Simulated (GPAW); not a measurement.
# Angle-resolved view of monolayer GaS, part 2 of 3

Aim: the bands that angle-resolved photoemission would see on monolayer GaS, and the vacuum level.

GPAW 26.7.0; DFT, PBEsol, PAW datasets of GPAW, plane waves, scalar-relativistic.

So far, gap on the k-mesh (eV): step 2 (relaxation) 2.48.

### Step 3. Layer-resolved bands, DOS and potential

The main run: bands along the zone's path, the DOS and the planar potential.

Contents of run.py:

```python
import json
import numpy as np
from ase import Atoms
from ase.parallel import paropen
from gpaw import GPAW, PW, FermiDirac, Mixer, MixerDif, setup_paths

setup_paths.insert(0, '.')
atoms = Atoms(['S', 'Ga', 'Ga', 'S'],
              cell=[[3.585, 0.0, 0.0], [-1.7925, 3.104701, 0.0], [0.0, 0.0, 19.65]],
              scaled_positions=[[0.666667, 0.333333, 0.618458], [0.333333, 0.666667, 0.562353], [0.333333, 0.666667, 0.437647], [0.666667, 0.333333, 0.381542]],
              pbc=(True, True, True))
params = dict(mode=PW(420),
              xc='PBEsol',
              kpts={'size': (12, 12, 1), 'gamma': True},
              occupations=FermiDirac(0.02),
              nbands=-8,
              maxiter=200,
              txt='gs.txt',
              mixer=Mixer(0.05, 8, 80))
atoms.calc = calc = GPAW(**params)
atoms.get_potential_energy()
ef = calc.get_fermi_level()
nk, ns = len(calc.get_ibz_k_points()), calc.get_number_of_spins()
out = dict(free=atoms.get_potential_energy(force_consistent=True), ef=ef, nel=calc.get_number_of_electrons(), cell=atoms.cell[:], frac=atoms.get_scaled_positions(wrap=False),
           eig=[[calc.get_eigenvalues(k, s) for k in range(nk)] for s in range(ns)], forces=atoms.get_forces(apply_constraint=False))
out['v'] = calc.get_electrostatic_potential().mean(axis=(0, 1))
out['site_potential'] = calc.get_atomic_electrostatic_potentials()
dos = calc.dos(shift_fermi_level=False)
e = ef + np.arange(-30, 12, 0.05)
out['e'], out['dos'] = e - ef, dos.raw_dos(e, width=0.12)
kpts = [[0.333333, 0.333333, 0.0], [0.316667, 0.316667, 0.0], [0.3, 0.3, 0.0], [0.283333, 0.283333, 0.0], ..., [0.35, 0.3, 0.0]]  # list cut here
bands = calc.fixed_density(kpts=kpts, symmetry='off', txt='bands.txt', convergence={'bands': -2})
out['band_e'] = [[bands.get_eigenvalues(k, s) for k in range(len(kpts))] for s in range(ns)]
bands.write('bands.gpw', mode='all')
with paropen('out.json', 'w') as f:
    json.dump(out, f, default=lambda a: a.tolist())
```

Started as:

```
$ gpaw-setup -f PBEsol S > setup.log
$ gpaw-setup -f PBEsol Ga > setup.log
$ OMP_NUM_THREADS=1 mpirun -n 4 gpaw python run.py > run.log
```

Numbers of over 12 decimals in the logs are rounded to 6 here.

The log of the run:

```text
__  _  _
 | _ |_)|_||  |
 |__||  | ||/\| - 26.7.0

units:  Angstrom and eV
cores:  4
OpenMP: True

Versions:

Paths:

Git-hashes:

OMP_NUM_THREADS: 1

Environment variables:
  GPAW_CPUPY:          False
  GPAW_DEBUG:          False
  GPAW_MPI_BACKEND:    cgpaw
  GPAW_MPI_OPTIONS:    None
  GPAW_NO_C_EXTENSION: False
  GPAW_NO_GPU_MPI:     False
  GPAW_TRACE:          False
  GPAW_USE_GPUS:       False

Input parameters:
  mode=PW(ecut=420.0),
  kpts=MonkhorstPack(size=(12, 12, 1), gamma=True),
  maxiter=200,
  mixer=Pulay(name='pulay', nmaxold=8, beta=0.05, weight=80, sigma=0.015, g_ss=None),
  nbands=-8,
  occupations=Occupations(name='fermi-dirac', width=0.02, fixmagmom=False),
  xc=XC(name='PBEsol')

Diagonalizing LCAO Hamiltonian
Converting LCAO to pw mode

           S
        Ga

        Ga

           S

Atoms  # Å, Bohr magnetons
|   | symbol |         x |        y |         z |    initial magnetic moments |
|---|--------|-----------|----------|-----------|-----------------------------|
| 0 |      S |  1.792502 | 1.034899 | 12.152700 | ( 0.0000,  0.0000,  0.0000) |
| 1 |     Ga | -0.000002 | 2.069802 | 11.050236 | ( 0.0000,  0.0000,  0.0000) |
| 2 |     Ga | -0.000002 | 2.069802 |  8.599764 | ( 0.0000,  0.0000,  0.0000) |
| 3 |      S |  1.792502 | 1.034899 |  7.497300 | ( 0.0000,  0.0000,  0.0000) |

Unit cell  # Å
| periodic |         x |        y |         z |   lengths |     angles |
|----------|-----------|----------|-----------|-----------|------------|
|      yes |  3.585000 | 0.000000 |  0.000000 |  3.585000 |  90.000000 |
|      yes | -1.792500 | 3.104701 |  0.000000 |  3.585000 |  90.000000 |
|      yes |  0.000000 | 0.000000 | 19.650000 | 19.650000 | 120.000001 |

Number of symmetries: 2
Symmetry operations  # r_c * U_cc + t_c -> r_c
|   | kind |            matrix            |
|---|------|------------------------------|
| 0 |  E   |  1, 0, 0,  0, 1, 0,  0, 0, 1 |
| 1 |  σ   |  1, 0, 0,  0, 1, 0,  0, 0,-1 |

BZ-sampling:
  Number of BZ points: 144
  Number of IBZ points: 74

  Monkhorst-Pack size: [12, 12, 1]
  Monkhorst-Pack shift: [0.041667, 0.041667, 0.0]

K-points  # in reciprocal-cell coordinates
|     |                                coordinates |     weight |
|-----|--------------------------------------------|------------|
|   0 | ( -0.00000000,  -0.00000000,   0.00000000) | 0.00694444 |
|   1 | ( -0.00000000,   0.08333333,   0.00000000) | 0.01388889 |
|   2 | ( -0.00000000,   0.16666667,   0.00000000) | 0.01388889 |
|   3 | ( -0.00000000,   0.25000000,   0.00000000) | 0.01388889 |
|   4 | ( -0.00000000,   0.33333333,   0.00000000) | 0.01388889 |
|   5 | ( -0.00000000,   0.41666667,   0.00000000) | 0.01388889 |
|   6 | ( -0.00000000,   0.50000000,   0.00000000) | 0.00694444 |
|   7 | (  0.08333333,  -0.41666667,   0.00000000) | 0.01388889 |
|   8 | (  0.08333333,  -0.33333333,   0.00000000) | 0.01388889 |
|   9 | (  0.08333333,  -0.25000000,   0.00000000) | 0.01388889 |
| ... |                                            |            |
|  73 | (  0.50000000,   0.50000000,   0.00000000) | 0.00694444 |

Plane wave coefficients: 4326
Cutoff: 420.0 eV

Spin-components: 1 (collinear spins)
Bands:           17
Projectors:      20
Spin-degeneracy: 2
Datatype:        complex128

  Storage: CPU
  Wave functions: 84_275_936 bytes (21_068_984 per core)
  Projectors: 114_020_384 bytes (28_505_096 per core)

Parallelization:
  kpt:    4
  domain: 1
  band:   1

Density:
  Valence electrons: 18.0
  Components: 1
  Grid points: [18 18 96]
  Charge: 0.0  # |e|

Potential:
  Grid points: [18 18 96]

species:
  S:
    name:    Sulfur
    Z:       16.0
    valence: 6
    core:    10
    charge:  0.0  # [|e|]
    compensation charges:
      type: gauss
      rc: 0.24  # [Å]
      lmax: 2
    cutoffs:
      filter: 1.77  # [Å]
      core: 1.66  # [Å]
    projectors
    | kind |    occ | energy [eV] | rcut [Å] |
    |------|--------|-------------|----------|
    |   3s |  2.000 |     -17.192 |    0.974 |
    |   3p |  4.000 |      -6.978 |    0.979 |
    |    s |        |      10.020 |    0.974 |
    |    p |        |      20.234 |    0.979 |
    |    d |        |       0.000 |    0.900 |

    Using partial waves for S as LCAO basis

  Ga:
    name:    Gallium
    Z:       31.0
    valence: 3
    core:    28
    charge:  0.0  # [|e|]
    compensation charges:
      type: gauss
      rc: 0.37  # [Å]
      lmax: 2
    cutoffs:
      filter: 2.06  # [Å]
      core: 4.17  # [Å]
    projectors
    | kind |    occ | energy [eV] | rcut [Å] |
    |------|--------|-------------|----------|
    |   4s |  2.000 |      -8.959 |    1.164 |
    |   4p |  1.000 |      -2.572 |    1.164 |
    |    s |        |      18.252 |    1.164 |
    |    p |        |      24.640 |    1.164 |
    |    d |        |       0.000 |    1.164 |

    Using partial waves for Ga as LCAO basis

Reference energy: -127369.269447  # eV

eigensolver:
  PPCG
  Converge bands: occupied
  niter=2

density mixing:
  Pulay-Mixer
  Linear mixing parameters: 0.05
  Old densities: 8
  Fourier metric: weight=80, sigma=0.015

occupation numbers:
  Fermi-Dirac:
    width: 0.0200  # eV

poisson solver:
  ecut: 3360.0  # eV

xc functional:
  name: PBEsol with 2 nearest neighbor stencil

Initialization done in: 2.702 s

convergence criteria:
- Maximum [total energy] change in last 3 cyles: 0.0005 eV / valence electron
- Maximum integral of absolute [dens]ity change: 0.0001 electrons / valence electron
- Maximum integral of absolute [eigenst]ate change: 4e-08 eV^2 / valence electron
maximum number of iterations: 200

SCF iterations
|iter     |     time |      energy | eigst |  dens |
|---------|----------|-------------|-------|-------|
|iter:   1|       0s |  -18.281736 | -0.22 |       |
|iter:   2|       1s |  -18.230922 | -1.70 | -0.93 |
|iter:   3|       3s |  -18.008669 | -2.11 | -0.97 |
|iter:   4|       4s |  -17.983033 | -2.82 | -1.20 |
|iter:   5|       6s |  -17.960018 | -2.43 | -1.32 |
|iter:   6|       7s |  -17.968616 | -2.91 | -1.64 |
|iter:   7|       9s |  -17.954405 | -3.03 | -1.83 |
|iter:   8|      10s |  -17.954429 | -4.69 | -2.61 |
|iter:   9|      12s |  -17.954342c| -4.85 | -2.71 |
|iter:  10|      13s |  -17.954350c| -5.96 | -3.41 |
|iter:  11|      15s |  -17.954340c| -6.01 | -3.30 |
|iter:  12|      16s |  -17.954340c| -7.45c| -4.00 |
|iter:  13|      17s |  -17.954340c| -7.58c| -4.16c|

Converged in 13 steps
SCF loop duration: 19.480 s (1.498 s/step)
Energy contributions relative to reference atoms: (reference = -127369.269447)

Energy contributions:
  Kinetic:          36.929926
  Coulomb:         -33.622416
  Zero:              0.123351
  External:          0.000000
  Xc:              -21.385200
  Entropy:          -0.000000
  Spinorbit:         0.000000
  ----------------------------
  Free energy:     -17.954340
  Extrapolated:    -17.954340

dipole moment: (-0.798140, 0.460746, -0.000285)  # |e|*Ang

Fermi level: -1.253
Eigenvalues  # (at kpt = [-0.000, -0.000, 0.000])
| band index |      eig [eV] | occ [0-2] |
|------------|---------------|-----------|
|          0 |       -15.737 |     2.000 |
|          1 |       -15.547 |     2.000 |
|          2 |        -8.408 |     2.000 |
|          3 |        -5.718 |     2.000 |
|          4 |        -3.158 |     2.000 |
|          5 |        -3.158 |     2.000 |
|          6 |        -3.064 |     2.000 |
|          7 |        -3.064 |     2.000 |
|          8 |        -2.501 |     2.000 |
|          9 |         0.234 |     0.000 |
|         10 |         1.258 |     0.000 |
|         11 |         3.036 |     0.000 |
|         12 |         3.036 |     0.000 |
|         13 |         3.541 |     0.000 |
|         14 |         3.590 |     0.000 |
|         15 |         4.234 |     0.000 |
|         16 |         4.234 |     0.000 |

Gap: 2.477 eV
Transition (v -> c):
  (s=0, k=10, n=8, [0.08, -0.17, 0.00]) -> (s=0, k=73, n=9, [0.50, 0.50, 0.00])
Direct/indirect transitions are different
Direct gap: 2.735 eV
Transition at: (s=0, k=0, n=8, [-0.00, -0.00, 0.00])

Forces  # eV/Ang
|        x |        y |        z |
|----------|----------|----------|
| -0.00003 |  0.00002 | -0.00712 |  # S    0
|  0.00003 | -0.00002 | -0.02740 |  # Ga   1
|  0.00003 | -0.00002 |  0.02740 |  # Ga   2
| -0.00003 |  0.00002 |  0.00712 |  # S    3

Force computation time: 0.177  # s
```

It took 40 s on 4 MPI ranks of Intel Xeon Platinum 8488C (Sapphire Rapids), shared host.

Numbers from this step:

- Fermi energy: -1.253 eV
- ionisation potential, upper face: 6.318 eV
- upper vacuum level less the lowest empty level (Kohn–Sham affinity): 3.841 eV
- ionisation potential, lower face: 6.318 eV

A(k,E), total over k along the path and E. Zero: valence-band maximum.

Values in eV⁻¹, 12 rows by 16 columns, each cell a mean:
```
1.08 0.90 0.87 1.05 1.15 1.47 1.82 1.75 1.30 1.49 1.78 1.57 1.17 2.16 1.47 1.08
0.95 1.01 1.22 1.63 1.68 1.07 0.74 0.91 1.15 0.61 0.19 0.41 0.79 0.34 0.60 0.94
0.82 0.97 0.84 0.31 0.28 0.88 0.97 0.95 0.78 1.30 1.58 1.18 1.05 1.59 1.30 0.82
0.24 0.09 0.05 0.05 0.05 0.08 0.29 0.14 0.06 0.07 0.23 0.71 0.84 0.27 0.11 0.24
0.04 0.04 0.04 0.06 0.07 0.08 0.10 0.09 0.08 0.07 0.06 0.06 0.06 0.05 0.04 0.04
0.06 0.09 0.51 0.88 0.91 1.01 1.19 1.09 0.95 0.91 0.68 0.12 0.07 0.07 0.06 0.06
1.18 1.04 0.52 0.24 1.35 2.73 3.38 3.26 1.95 1.38 0.73 1.03 1.02 1.02 1.09 1.18
1.52 1.11 1.34 2.45 1.91 0.97 0.14 0.36 1.60 1.45 2.32 2.59 2.64 2.28 1.52 1.54
0.32 1.76 2.29 1.12 1.02 0.86 0.84 0.85 0.96 1.06 0.85 0.94 0.97 1.34 1.42 0.33
1.65 0.81 0.20 0.80 0.51 0.13 0.13 0.13 0.23 0.86 0.42 0.14 0.08 0.11 0.69 1.65
0.41 0.67 0.90 0.34 0.15 0.09 0.08 0.08 0.12 0.19 0.79 0.46 0.11 0.12 0.21 0.38
1.32 1.13 0.90 0.82 0.81 0.85 0.85 0.86 0.83 0.81 0.90 1.17 1.05 1.07 1.30 1.34
```
Columns: k along the path (Å⁻¹) from 0 to 2.76; rows upwards: E (eV) from -6.57 to 5.61.

A(k,E), top over k along the path and E. Zero: valence-band maximum.

Values in eV⁻¹, 12 rows by 16 columns, each cell a mean:
```
0.26 0.22 0.23 0.32 0.42 0.47 0.56 0.54 0.46 0.53 0.62 0.55 0.41 0.73 0.43 0.26
0.30 0.32 0.39 0.53 0.58 0.44 0.32 0.39 0.42 0.23 0.07 0.14 0.28 0.12 0.19 0.29
0.18 0.22 0.20 0.09 0.10 0.36 0.41 0.40 0.31 0.45 0.56 0.43 0.39 0.52 0.35 0.19
0.05 0.02 0.02 0.02 0.02 0.03 0.12 0.06 0.02 0.03 0.07 0.22 0.26 0.08 0.03 0.05
0.01 0.01 0.01 0.02 0.03 0.03 0.04 0.04 0.03 0.02 0.02 0.02 0.02 0.02 0.01 0.01
0.02 0.03 0.16 0.29 0.32 0.38 0.47 0.42 0.34 0.31 0.21 0.04 0.03 0.02 0.02 0.02
0.34 0.30 0.16 0.10 0.62 1.28 1.61 1.54 0.91 0.64 0.29 0.32 0.30 0.29 0.31 0.34
0.58 0.45 0.58 1.09 0.87 0.45 0.06 0.17 0.74 0.65 1.04 1.16 1.17 0.98 0.60 0.59
0.13 0.71 0.93 0.46 0.44 0.35 0.34 0.34 0.40 0.45 0.31 0.31 0.31 0.50 0.60 0.14
0.72 0.34 0.08 0.35 0.21 0.05 0.05 0.05 0.09 0.37 0.17 0.05 0.03 0.04 0.28 0.72
0.18 0.29 0.39 0.13 0.04 0.02 0.02 0.02 0.03 0.06 0.34 0.20 0.04 0.05 0.09 0.16
0.51 0.41 0.28 0.22 0.18 0.18 0.18 0.18 0.18 0.20 0.27 0.44 0.45 0.45 0.52 0.52
```
Columns: k along the path (Å⁻¹) from 0 to 2.76; rows upwards: E (eV) from -6.57 to 5.61.

A(k,E), middle over k along the path and E. Zero: valence-band maximum.

Values in eV⁻¹, 12 rows by 16 columns, each cell a mean:
```
0.56 0.46 0.41 0.41 0.30 0.51 0.64 0.63 0.35 0.41 0.54 0.47 0.35 0.70 0.61 0.57
0.36 0.37 0.44 0.58 0.52 0.19 0.09 0.13 0.30 0.15 0.05 0.12 0.22 0.10 0.21 0.35
0.45 0.53 0.43 0.13 0.07 0.16 0.14 0.15 0.16 0.41 0.47 0.31 0.27 0.55 0.60 0.45
0.13 0.04 0.02 0.01 0.01 0.01 0.05 0.02 0.01 0.02 0.08 0.27 0.31 0.11 0.06 0.14
0.02 0.01 0.01 0.02 0.02 0.02 0.01 0.02 0.02 0.02 0.02 0.02 0.02 0.01 0.01 0.02
0.02 0.03 0.20 0.30 0.27 0.26 0.25 0.25 0.26 0.30 0.25 0.04 0.02 0.02 0.02 0.02
0.50 0.43 0.19 0.04 0.10 0.16 0.17 0.18 0.12 0.11 0.15 0.39 0.42 0.43 0.46 0.50
0.36 0.21 0.17 0.27 0.17 0.07 0.01 0.03 0.13 0.16 0.25 0.28 0.31 0.32 0.33 0.36
0.06 0.33 0.43 0.20 0.15 0.17 0.17 0.17 0.16 0.16 0.23 0.33 0.35 0.35 0.22 0.05
0.21 0.13 0.04 0.11 0.08 0.03 0.03 0.03 0.04 0.12 0.08 0.04 0.02 0.03 0.12 0.21
0.05 0.08 0.11 0.08 0.07 0.04 0.04 0.04 0.06 0.07 0.11 0.06 0.02 0.02 0.03 0.05
0.31 0.31 0.33 0.39 0.44 0.49 0.50 0.50 0.47 0.41 0.36 0.28 0.16 0.17 0.26 0.31
```
Columns: k along the path (Å⁻¹) from 0 to 2.76; rows upwards: E (eV) from -6.57 to 5.61.

(Part 2 of 3 ends here.)

[Logs are printed without paths, hosts, clocks, repeated set-up lines and the standing remarks that a program may print on its own settings, such as how far it seeks lower states.]

[Hosts, paths, dates, database ids (printed as entryN), source tags and the programs' standing remarks are cut or masked in the printed files.]

[Maps of the electrostatic potential energy from the unnamed code leave out the sawtooth potential of an applied field or a dipole correction, so their vacuum need not be flat; work functions include it.]
